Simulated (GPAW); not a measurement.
# Derivative discontinuity of the GLLB-SC gap in an ordered molecular hydrogen crystal (I4/mmm)

## Problem

The fundamental gap of an insulator is the energy needed to create a separated electron and hole. It is the quantity to hold beside photoemission, or beside an optical absorption edge once the binding of the exciton is allowed for. The gap between Kohn-Sham levels differs from it by the derivative discontinuity, the uniform-looking step that the exchange-correlation potential makes when an electron is added. The GLLB-SC potential gives an explicit expression for this step.

The system is a hypothetical ordered crystal of hydrogen. Two atoms in the cell and a wide gap indicate one H₂ molecule per cell, with all molecules parallel. Real solid hydrogen at low pressure has nearly freely rotating molecules on a hexagonal close-packed lattice. Starting structures of one or more of the runs came from the Materials Project.

| quantity | symbol | value | unit | origin |
| --- | --- | --- | --- | --- |
| volume of the cell | $V$ | 34.56 | Å³ | from the cell |
| valence electrons in the cell: 2 H × 1 | $N$ | 2 | – | counted from the periodic table |
| origin of the cell | $\text{cell}$ | relaxed in the database | – | structure |
| k-point mesh of the calculation | $\mathbf{k}$ | 8×8×8 | – | setting of the run |
| Kohn-Sham gap of the GLLB-SC potential on the mesh | $E_g^{KS}$ | 11.40 | eV | computed [1] |
| gap with LDA along the band path (indirect) | $E_g^0$ | 9.042 | eV | computed [2] |

[1] Computed: GPAW 26.7.0, DFT, GLLB-SC with its derivative discontinuity, plane waves, PAW.

[2] Computed: GPAW 26.7.0, DFT, LDA, plane waves, PAW.

Constants: $\hbar^2/2m_0$ = 3.81 eV Å²; $e^2/4\pi\varepsilon_0$ = 14.4 eV Å; $E_h$ = 27.211 eV.

1. Find the density of valence electrons and the width of a free-electron band that holds them. Is such a band a realistic picture of this crystal?
2. What is the largest discontinuity that the GLLB form allows for the given Kohn-Sham gap?
3. Estimate the discontinuity and the fundamental gap with the valence levels spread over the free-electron band.
4. Compare with the value from the true orbitals. What does the difference say about the valence levels?

## Solution

### The jump in the response potential

GLLB models the response part of the exchange potential by a sum over filled states,

$$v_{\rm resp}(\mathbf r)=K\sum_i\sqrt{\varepsilon_r-\varepsilon_i}\,\frac{|\psi_i(\mathbf r)|^2}{n(\mathbf r)},$$

with $\varepsilon_r$ at the valence top. The constant is fixed on the electron gas, where $v_{\rm resp}=k_F/2\pi$ in atomic units. The mean of $\sqrt{\varepsilon_F-\varepsilon}$ over the Fermi sphere is $3\pi k_F/(16\sqrt2)$, so $K=8\sqrt2/(3\pi^2)$.

An added electron moves $\varepsilon_r$ to the conduction bottom. To first order, the discontinuity is the expectation value of the resulting jump in the lowest empty state $\psi_c$:

$$\Delta_x=K\sum_i w_i\left[\sqrt{E_g^{KS}+d_i}-\sqrt{d_i}\right],\qquad w_i=\int|\psi_c|^2\,\frac{|\psi_i|^2}{n}\,d^3r .$$

Here $d_i$ is the depth of level $i$ below the valence top. The weights add up to one because $\sum_i|\psi_i|^2=n$. The jump vanishes with the gap, as it should for a metal.

Two further approximations close the estimate: all valence states get equal weight, and their depths follow $g(d)\propto\sqrt{W-d}$.

### Density and free-electron scales

$$n=\frac NV=\frac{2}{34.56\ \text{Å}^3}=0.05787\ \text{Å}^{-3}$$

$$W=\frac{\hbar^2}{2m_0}(3\pi^2n)^{2/3}=3.81\times(3\pi^2\times0.05787)^{2/3}=5.46\ \text{eV}$$

The plasma energy does not enter $\Delta_x$, but it gives a second scale for judging the picture:

$$\hbar\omega_p=\sqrt{8\pi n\,\frac{e^2}{4\pi\varepsilon_0}\,\frac{\hbar^2}{2m_0}}=\sqrt{8\pi\times0.05787\times14.4\times3.81}=8.933\ \text{eV}$$

The Kohn-Sham gap of 11.40 eV exceeds both energies. The electrons are bound in molecules, and the free-electron band is only a stand-in for the unknown spread of levels.

### The upper bound

For energies in eV, $K$ takes a factor $\sqrt{E_h}$:

$$K=\frac{8\sqrt2}{3\pi^2}\sqrt{27.211\ \text{eV}}=1.993\ \text{eV}^{1/2}$$

The bracket in $\Delta_x$ is largest at $d=0$. Placing all weight there gives

$$\Delta^{\max}=K\sqrt{E_g^{KS}}=1.993\times\sqrt{11.40}=6.73\ \text{eV}.$$

### The sum over the valence band

The band is cut into six slices, narrower near the top, where $\sqrt d$ varies fastest. A slice from $aW$ to $bW$ holds the share $(1-a)^{3/2}-(1-b)^{3/2}$ of the states, and the jump is taken at its middle. The products were formed before their factors were rounded, so the last digit can differ by one or so from the product of the printed values.

valence band cut into six slices of depth: share of the states, (1 − a)^{3/2} − (1 − b)^{3/2} for a slice from aW to bW, and the jump at its middle (from W and E_g):

| slice (a to b) | depth d (eV) | share | √(E_g + d) − √d | product |
| --- | --- | --- | --- | --- |
| 0 to 0.04 | 0.109 | 0.0594 | 3.06 | 0.182 |
| 0.04 to 0.12 | 0.437 | 0.115 | 2.78 | 0.320 |
| 0.12 to 0.25 | 1.01 | 0.176 | 2.52 | 0.443 |
| 0.25 to 0.45 | 1.91 | 0.242 | 2.27 | 0.548 |
| 0.45 to 0.7 | 3.14 | 0.244 | 2.04 | 0.497 |
| 0.7 to 1 | 4.64 | 0.164 | 1.85 | 0.304 |

The last column adds up to $\sum=2.29\ \text{eV}^{1/2}$. Finer slices would raise this by only about half a per cent. Then

$$\Delta_x=K\sum=1.993\times2.29=4.56\ \text{eV},$$

$$E_g^{QP}=E_g^{KS}+\Delta_x=11.40+4.56=15.96\ \text{eV},$$

$$\frac{\Delta_x}{E_g^{KS}}=\frac{4.56}{11.40}=0.400 .$$

The gap to use in the formula is that of the GLLB-SC potential itself. The smaller, indirect LDA gap would lower $\Delta_x$ by more than half an electronvolt and would mix two potentials.

| step | symbol | value | unit |
| --- | --- | --- | --- |
| valence-electron density | $n$ | 0.05787 | 1/Å³ |
| free-electron plasma energy | $\hbar\omega_p$ | 8.933 | eV |
| constant in eV^(1/2) | $K$ | 1.993 | eV^(1/2) |
| free-electron width of the valence band | $W$ | 5.46 | eV |
| bound | $\Delta^{\max}$ | 6.73 | eV |
| sum of the products | $\sum$ | 2.29 | eV^(1/2) |
| derivative discontinuity | $\Delta_x$ | 4.56 | eV |
| fundamental gap | $E_g^{QP}$ | 15.96 | eV |
| ratio to the Kohn-Sham gap | $\Delta_x/E_g^{KS}$ | 0.400 | – |

### What the true orbitals change

The reference is a GLLB-SC calculation that evaluates the same jump with the computed orbitals. It tests the treatment of levels and weights, not the GLLB form against nature.

| quantity | this estimate | held against | unit | estimate less reference |
| --- | --- | --- | --- | --- |
| discontinuity, against the program's value from the true orbitals | 4.56 | 5.80 (a) | eV | −1.24 (−21 %) |
| gap, against the program's sum | 15.96 | 17.20 (a) | eV | −1.2 (−7.2 %) |

(a) Full calculation, as in [1].

The estimate of the discontinuity is 1.24 eV too low. The reference lies below the bound, as it must by construction, since it uses the same form with weights that add up to one. The smaller percentage for the gap is no separate success, since both sums contain the same 11.40 eV.

The miss can be turned into a depth. The reference requires a mean jump of $5.80/1.993\approx2.9\ \text{eV}^{1/2}$. In the table this lies between the first two slices, so it corresponds to levels all about 0.3 eV below the valence top. The free-electron sum corresponds to a common depth of about 1.8 eV.

This points to a valence band much narrower than $W$, as expected when the filled band is built from one bonding orbital on each weakly coupled molecule. The full LDA calculation confirms this: its filled band is only about 1.2 eV wide.

Unequal weights are a less likely main cause. When all filled states are built from the same molecular orbital, their densities are nearly alike within the molecules. Between the molecules, the deep, in-phase states have the larger density, and favouring them would lower $\Delta_x$, not raise it.

### Limits and the next calculation

Only the exchange part of the discontinuity is kept, in the estimate and in the reference alike. A correlation part would reduce it. Zero-point motion, which is large for such light nuclei, is also absent and would usually narrow the gap. Excitons would place the optical onset below the fundamental gap.

The next calculation should keep equal weights but replace the free-electron band by the filled GLLB-SC levels on the same $\mathbf k$ mesh. With so narrow a band, this should raise $\Delta_x$ and the fundamental gap. Any difference then left from the reference would measure the effect of the weights.

Measured cost of this study's runs, whether or not they are used above (GPAW, H, 2 atoms, cutoff 600 eV), all on 4 MPI ranks of Arm Neoverse V2, shared host:

| run | level | k-mesh | bands | screening cutoff | frequencies | wall time |
| --- | --- | --- | --- | --- | --- | --- |
| SCF | LDA | 8×8×8 | – | – | – | 3.9 s |
| bands | LDA | – | – | – | – | 4.1 s |
| states at fixed density | LDA | 6×6×6 | 320 | – | – | 17 s |
| G0W0 | LDA | 6×6×6 | 50 | 75 eV | plasmon pole | 36 s |
| G0W0 | LDA | 6×6×6 | 144 | 150 eV | plasmon pole | 2.1 min |
| SCF | GLLB-SC | 8×8×8 | – | – | – | 4.4 s |
| G0W0 | LDA | 6×6×6 | – | 250 eV | plasmon pole | 21 min |
| G0W0 | LDA | 6×6×6 | 144 | 150 eV | full frequency | 3.1 min |
| states at fixed density | LDA | 4×4×4 | 154 | – | – | 8.3 s |
| G0W0 | LDA | 4×4×4 | 144 | 150 eV | plasmon pole | 29 s |

Each time is that of one step. Some steps read the files of earlier runs, which need not all be listed here.
